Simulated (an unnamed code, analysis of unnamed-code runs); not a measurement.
# SrClF (P4/nmm): the host for defect calculations

Aim: the runs on the perfect crystal SrClF (P4/nmm) that a defect calculation needs first.

Main program and level: unnamed code; plane-wave PAW DFT, LDA; single point of the host's primitive cell on a dense mesh, in the first sound run; inputs show where later runs differ.

Most raw output is cut from this account.

### Step 1. Starting point

Symmetry: P4/nmm, No. 129, tetragonal system. Conventional cell: a = 4.018 Å, b = 4.018 Å, c = 6.798 Å, α = 90.00°, β = 90.00°, γ = 90.00°. Nearest to Sr lie 4 F at 2.43 Å and 6 Cl at 3.00 to 3.79 Å. Nearest to Cl lie 6 Sr at 3.00 to 3.79 Å. Nearest to F lie 4 Sr at 2.43 Å. Farther neighbours and most contacts between anions are not listed.

### Step 2. Primitive cell on a dense mesh

A dense mesh gives the host's converged energy, against which the supercell's sampling is tested.

File dense/input.yaml:

```yaml
crystal:
  lattice:
    - [4.0181288922, 0.0, 0.0]
    - [0.0, 4.0181288922, 0.0]
    - [0.0, 0.0, 6.7982137838]
  atoms:
    - { symbol: Sr, position: [0.0, 0.5, 0.7980587534] }
    - { symbol: Sr, position: [0.5, 0.0, 0.2019412466] }
    - { symbol: Cl, position: [0.5, 0.0, 0.643895258] }
    - { symbol: Cl, position: [0.0, 0.5, 0.356104742] }
    - { symbol: F, position: [0.5, 0.5, 0.0] }
    - { symbol: F, position: [0.0, 0.0, 0.0] }
basis:
  ecutwfc: 420
  xc_grid: 2
hamiltonian:
  xc: lda
kpoints:
  mp_grid: { grid: [7, 7, 4] }
scf:
  occupations: { method: fermi_dirac, width: 0.01 }
  max_iter: 80
```

The run is started by

```bash
$ dft run input.yaml --threads 4 --pin off --max-ram 15073MiB --backend cpu --events-out ev --progress --plain --runs-dir out
```

Wall time 1.5 s (4 threads of Arm Neoverse V1, shared host); peak memory 0.4 GiB.

### Step 3. Self-consistent run

This step: plane-wave PAW DFT, LDA; single point of the defect-free supercell, a test of its k-points (unnamed code).

System of this step: SrClF (P4/nmm). The cell holds 108 atoms: 36 Sr, 36 Cl and 36 F. Cell: a = 12.054 Å, b = 12.054 Å, c = 13.596 Å, α = 90.0°, β = 90.0°, γ = 90.0°.

File pristine.sampling/input.yaml:

```yaml
crystal:
  lattice:
    - [12.0543866765, 0.0, 0.0]
    - [0.0, 12.0543866765, 0.0]
    - [0.0, 0.0, 13.5964275676]
  atoms:
    - { symbol: Sr, position: [0.0, 0.1666666667, 0.3990293767] }
    - { symbol: Sr, position: [0.1666666667, 0.0, 0.1009706233] }
    - { symbol: Cl, position: [0.1666666667, 0.0, 0.321947629] }
    - { symbol: Cl, position: [0.0, 0.1666666667, 0.178052371] }
    - { symbol: F, position: [0.1666666667, 0.1666666667, 0.0] }
    - { symbol: F, position: [0.0, 0.0, 0.0] }
    - { symbol: Sr, position: [0.0, 0.1666666667, 0.8990293767] }
    - { symbol: Sr, position: [0.1666666667, 0.0, 0.6009706233] }
    - { symbol: Cl, position: [0.1666666667, 0.0, 0.821947629] }
    - { symbol: Cl, position: [0.0, 0.1666666667, 0.678052371] }
    - { symbol: F, position: [0.1666666667, 0.1666666667, 0.5] }
    - { symbol: F, position: [0.0, 0.0, 0.5] }
    - { symbol: Sr, position: [0.0, 0.5, 0.3990293767] }
    - { symbol: Sr, position: [0.1666666667, 0.3333333333, 0.1009706233] }
    - { symbol: Cl, position: [0.1666666667, 0.3333333333, 0.321947629] }
    - { symbol: Cl, position: [0.0, 0.5, 0.178052371] }
    - { symbol: F, position: [0.1666666667, 0.5, 0.0] }
    - { symbol: F, position: [0.0, 0.3333333333, 0.0] }
    - { symbol: Sr, position: [0.0, 0.5, 0.8990293767] }
    - { symbol: Sr, position: [0.1666666667, 0.3333333333, 0.6009706233] }
    - { symbol: Cl, position: [0.1666666667, 0.3333333333, 0.821947629] }
    - { symbol: Cl, position: [0.0, 0.5, 0.678052371] }
    - { symbol: F, position: [0.1666666667, 0.5, 0.5] }
    - { symbol: F, position: [0.0, 0.3333333333, 0.5] }
    - { symbol: Sr, position: [0.0, 0.8333333333, 0.3990293767] }
    - { symbol: Sr, position: [0.1666666667, 0.6666666667, 0.1009706233] }
    - { symbol: Cl, position: [0.1666666667, 0.6666666667, 0.321947629] }
    - { symbol: Cl, position: [0.0, 0.8333333333, 0.178052371] }
    - { symbol: F, position: [0.1666666667, 0.8333333333, 0.0] }
    - { symbol: F, position: [0.0, 0.6666666667, 0.0] }
[... 72 atom lines left out ...]
    - { symbol: Sr, position: [0.6666666667, 0.8333333333, 0.8990293767] }
    - { symbol: Sr, position: [0.8333333333, 0.6666666667, 0.6009706233] }
    - { symbol: Cl, position: [0.8333333333, 0.6666666667, 0.821947629] }
    - { symbol: Cl, position: [0.6666666667, 0.8333333333, 0.678052371] }
    - { symbol: F, position: [0.8333333333, 0.8333333333, 0.5] }
    - { symbol: F, position: [0.6666666667, 0.6666666667, 0.5] }
basis:
  ecutwfc: 420
  xc_grid: 2
hamiltonian:
  xc: lda
kpoints:
  mp_grid: { grid: [1, 1, 1] }
scf:
  occupations: { method: fermi_dirac, width: 0.01 }
  max_iter: 80
```

Wall time 23 s (4 threads); peak memory 2.6 GiB; 89 s of CPU time.

Numbers from this step:

```
energy over dense mesh : 0.001121 eV/atom
```

### Step 4. Defect free supercell relaxed from its symmetric sites

This cell, the one that will hold the defects, is built from the relaxed host. Its coarser k-points can move the atoms a little, so it is relaxed from the symmetric sites, as the reference for the test of stability.

This step: plane-wave PAW DFT, LDA; relaxation of the defect-free supercell from its symmetric sites (unnamed code).

pristine.symmetric/input.yaml, as its differences from pristine.sampling/input.yaml of step 3:

```diff
@@ -53 +53,12 @@
   max_iter: 80
+output:
+  forces: true
+relax:
+  f_tol: 0.01
+  max_steps: 60
+  escape_saddle: false
+checkpoint:
+  write: "../pristine.symmetric.run"
+  compress: false
+  write_wavefunctions: false
+  write_every: 100000
```

Wall time 37 s (4 threads); peak memory 2.6 GiB.

No atom moved by 0.005 Å in the relaxation.

### Step 5. Defect free supercell relaxed from displaced atoms

This step: plane-wave PAW DFT, LDA; relaxation of the defect-free supercell from random displacements, a test of the host's stability (unnamed code).

pristine.rattled/input.yaml, as its differences from pristine.symmetric/input.yaml of step 4:

```diff
@@ -57,6 +57,6 @@
   f_tol: 0.01
-  max_steps: 60
-  escape_saddle: false
+  max_steps: 120
+  random_displacement: { amplitude: 0.08, seed: 57 }
 checkpoint:
-  write: "../pristine.symmetric.run"
+  write: "../pristine.rattled.run"
   compress: false
```

Wall time 1.8 min (4 threads); peak memory 2.7 GiB; 7.1 min of CPU time.

The steps of the relaxation:

| step | energy less that of the first step (eV) | largest force component (eV/Å) |
| --- | --- | --- |
| 1 | 0.0000 | 0.9382 |
| 2 | -0.8024 | 1.0024 |
| 3 | -1.8567 | 0.0193 |
| 4 | -1.8567 | 0.0192 |
| 5 | -1.8577 | 0.0009 |

The relaxation ends 17 meV an atom lower than the displaced start, with a largest force component of 8.9e-4 eV/Å.

### Step 6. What came out

```yaml
supercell_relaxed_in_its_symmetry_less_the_displaced_and_relaxed_one: 0.000 eV
energy_an_atom_at_the_zone_centre_alone_less_that_on_the_dense_mesh: 0.001 eV
```

Step 5: The energy fell by 1.858 eV from the randomly displaced start; the atoms end within 0.005 Å of the sites as typed, once the mean shift is taken out. The displaced cell ends within 0.01 eV of the symmetric one relaxed in its symmetry, so no lower structure shows in this supercell. All at zero temperature.

[Logs are printed without paths, hosts, clocks, repeated set-up lines and the standing remarks that a program may print on its own settings, such as how far it seeks lower states.]

[Hosts, paths, dates, database ids (printed as entryN), source tags and the programs' standing remarks are cut or masked in the printed files.]

[Runs of the host that timed out are not shown.]

[For some hosts the program warned that the k-mesh of the response run may be too coarse for force constants and the static dielectric constant; such warnings are not always shown.]
